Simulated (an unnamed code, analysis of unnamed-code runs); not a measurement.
# Reproducing a measured vacancy formation: monovacancy in Ni, part 2 of 2

Subject: monovacancy in Ni. Wanted: its vacancy formation, in one set-up (PBE, 108-site cell, PBE lattice, 420 eV, k: 3x3x3 Gamma-centred). The model is a cell of 108 host atoms with 1 Ni taken out. The formation energy is the energy of the cell with the vacancy less that of the same number of atoms in the perfect cell. A larger cell tests how far the defect's images disturb the number.

unnamed code; PBE, 108-site cell, PBE lattice, 420 eV, k: 3x3x3 Gamma-centred.

So far: Starting point; Relaxation, charge 0.

## Step 2: Relaxation, charge 0 (continued)

Level of this step: plane-wave PAW DFT, PBE; relaxation of all atoms of a defect supercell (unnamed code).

Relaxation path:

| step | energy less that of the first step (eV) | largest force component (eV/Å) |
| --- | --- | --- |
| 1 | 0.0000 | 0.1799 |
| 2 | -0.0355 | 0.1228 |
| 3 | -0.0620 | 0.0077 |
| 4 | -0.0620 | 0.0077 |

Forces are held to the 48 operations that the run works with; a distortion that breaks them can't arise in this run.

The atoms that moved most (Å):

| atom | dx | dy | dz | length |
| --- | --- | --- | --- | --- |
| Ni57 | 0.024 | 0.024 | 0.000 | 0.034 |
| Ni58 | 0.024 | 0.000 | -0.024 | 0.034 |
| Ni54 | 0.024 | 0.000 | 0.024 | 0.034 |
| Ni55 | 0.000 | 0.024 | 0.024 | 0.034 |
| Ni59 | 0.000 | 0.024 | -0.024 | 0.034 |
| Ni68 | 0.024 | -0.024 | 0.000 | 0.034 |
| Ni92 | -0.024 | 0.024 | 0.000 | 0.034 |
| Ni70 | 0.000 | -0.024 | -0.024 | 0.034 |

Neighbours of the ideal centre at the end:

| atom | distance (Å) |
| --- | --- |
| Ni59 | 2.455 |
| Ni58 | 2.455 |
| Ni93 | 2.455 |
| Ni70 | 2.455 |
| Ni68 | 2.455 |
| Ni92 | 2.455 |
| Ni57 | 2.455 |
| Ni104 | 2.455 |
| Ni54 | 2.455 |
| Ni89 | 2.455 |
| Ni66 | 2.455 |
| Ni55 | 2.455 |

This step gave:

- free energy: -624848.8466 eV
- smearing term TS: -0.04882 eV
- total moment: 65.48 μB
- integral of the absolute spin density: 75.94 μB
- spin contamination: 0.7733

The relaxation ends 0.6 meV an atom lower, with a largest force component of 0.0077 eV/Å.

## Step 3: Defect-free supercell

The perfect cell is run with the same cutoff and k-points as the defect cell, so that sampling errors largely cancel in the difference.

This step: plane-wave PAW DFT, PBE; single point of the defect-free supercell.

System of this step: The cell holds 108 atoms: 108 Ni. Cell: a = 10.559 Å, b = 10.559 Å, c = 10.559 Å, α = 90.0°, β = 90.0°, γ = 90.0°.

host/input.yaml

```yaml
crystal:
  lattice:
    - [10.5590173357, 0.0, 0.0]
    - [0.0, 10.5590173357, 0.0]
    - [0.0, 0.0, 10.5590173357]
  atoms:
    - { symbol: Ni, position: [0.0, 0.0, 0.0], spin: 0.7 }
    - { symbol: Ni, position: [0.0, 0.1666666667, 0.1666666667], spin: 0.7 }
    - { symbol: Ni, position: [0.1666666667, 0.0, 0.1666666667], spin: 0.7 }
    - { symbol: Ni, position: [0.1666666667, 0.1666666667, 0.0], spin: 0.7 }
    - { symbol: Ni, position: [0.0, 0.0, 0.3333333333], spin: 0.7 }
    - { symbol: Ni, position: [0.0, 0.1666666667, 0.5], spin: 0.7 }
    - { symbol: Ni, position: [0.1666666667, 0.0, 0.5], spin: 0.7 }
    - { symbol: Ni, position: [0.1666666667, 0.1666666667, 0.3333333333], spin: 0.7 }
[... 94 atom lines left out ...]
    - { symbol: Ni, position: [0.8333333333, 0.6666666667, 0.5], spin: 0.7 }
    - { symbol: Ni, position: [0.8333333333, 0.8333333333, 0.3333333333], spin: 0.7 }
    - { symbol: Ni, position: [0.6666666667, 0.6666666667, 0.6666666667], spin: 0.7 }
    - { symbol: Ni, position: [0.6666666667, 0.8333333333, 0.8333333333], spin: 0.7 }
    - { symbol: Ni, position: [0.8333333333, 0.6666666667, 0.8333333333], spin: 0.7 }
    - { symbol: Ni, position: [0.8333333333, 0.8333333333, 0.6666666667], spin: 0.7 }
magnetization:
  spin_polarized: true
basis:
  ecutwfc: 420
  xc_grid: 2
hamiltonian:
  xc: pbe
kpoints:
  mp_grid: { grid: [3, 3, 3] }
scf:
  occupations: { method: methfessel_paxton, width: 0.1 }
  max_iter: 120
output:
  forces: true
```

Command:

```sh
dft run input.yaml --threads 4 --pin off --max-ram 14131MiB --backend cpu --events-out ev --progress --plain --runs-dir out
```

Numbers of over 12 decimals in the logs are rounded to 6 here.

The program printed:

```text
[...]
Crystal: 108 atoms, lattice volume = 1177.255 Å³
Basis set: ecut = 420 eV, 22983 PW (Γ), exchange–correlation on 144×144×144 points (8 copies of the dense FFT grid, shifted against one another)
Bands: 1212, of which v1, the nominal top of the filled ones, is band 972 counted from 1 (971 counted from 0)
Symmetry: 5184 space group operations
[...]
k-points: 4 of 27
[...]
Starting moments: Σ|m| = 75.6 μB on 108 of 108 sites
[...]
SCF iter   2: F=—  HF=-630688.964599 eV  |F-HF|=—  |Δ(HF+E_count)|=   8.12e-1  S|Δr|=    0.00e0  Δρ=1.40e-2 (↑1.40e-2 ↓1.18e-2)  dr2=1.48e0  dr2_m=7.39e-1  M=65.331 μB ∫|m|=69.893 μB  β_m=0.30  ethr=2.87e-4  ⟨swp⟩=2.5  Hψ=16156  notcnv=0
[...]
SCF 1 converged in 10 iterations: F = -630690.005868 eV  dr2 = 2.77e-8
[...]
some or all of what a close reads of its open shells is tried by no SCF: some or all of their fillings by name were not asked, since the model of its bands would take too long in so large a cell. [...]
this state was not tested for a lower state beside it, because cold or Methfessel-Paxton smearing, or corrected tetrahedra, fill the levels in a way that the test cannot read (fill_not_monotonic; see scf.lower_state_search)
SCF converged after 10 iterations
Magnetization: 65.6625 μB (1004.8312 up, 939.1688 down)
Absolute magnetization: 76.0968 μB (∫|ρ↑−ρ↓|, with the PAW one-centre terms)
[...]
Per-site moments (μB) at R_I (Å): [(0.648302, 1.026624), (0.648302, 1.026624), (0.648302, 1.026624), [... 105 left out ...]
Free energy (F): -630690.005868 eV
[...]
Internal energy: -630690.066742 eV  (E = F + TS)
E sigma→0 (E₀):  -630690.021087 eV
Entropy (-TS):   0.060874 eV (0.564 meV/atom)
Fermi energy:    18.157972 eV
[...]
```

Wall time 15 min (4 threads of Arm Neoverse V1, shared host); peak memory 9.5 GiB; 58 min of CPU time.

Numbers from this step:

- free energy: -630690.0059 eV
- smearing term TS: -0.06087 eV
- total moment: 65.66 μB
- integral of the absolute spin density: 76.10 μB
- spin contamination: 0.7594

The cell carries a net spin moment of 65.66 μB and an absolute one of 76.10 μB.

## Step 4: What came out

| Quantity | Value |
| --- | --- |
| energy gained by relaxing the atoms | 0.06 eV |
| vacancy formation energy at fixed volume, 0 K | 1.44 eV |
| moment of the cell | 65.5 μB |
| time of the whole chain | 1.5 h on 4 threads |

**Reading.** Vacancy formation energy: computed 1.44 eV, measured 1.6 eV; 0.16 eV below the measurement. The calculation is for 0 K; measured enthalpies come from near the melting point and hold vibrational and anharmonic parts. Semilocal functionals misjudge the energy of a vacancy's internal surface; LDA and PBEsol usually give larger values than PBE.

[Logs are printed without paths, hosts, clocks, repeated set-up lines and the standing remarks that a program may print on its own settings, such as how far it seeks lower states.]

[Hosts, paths, dates, database ids (printed as entryN), source tags and the programs' standing remarks are cut or masked in the printed files.]

[For some hosts the program warned that the k-mesh of the response run may be too coarse for force constants and the static dielectric constant; such warnings are not shown here.]
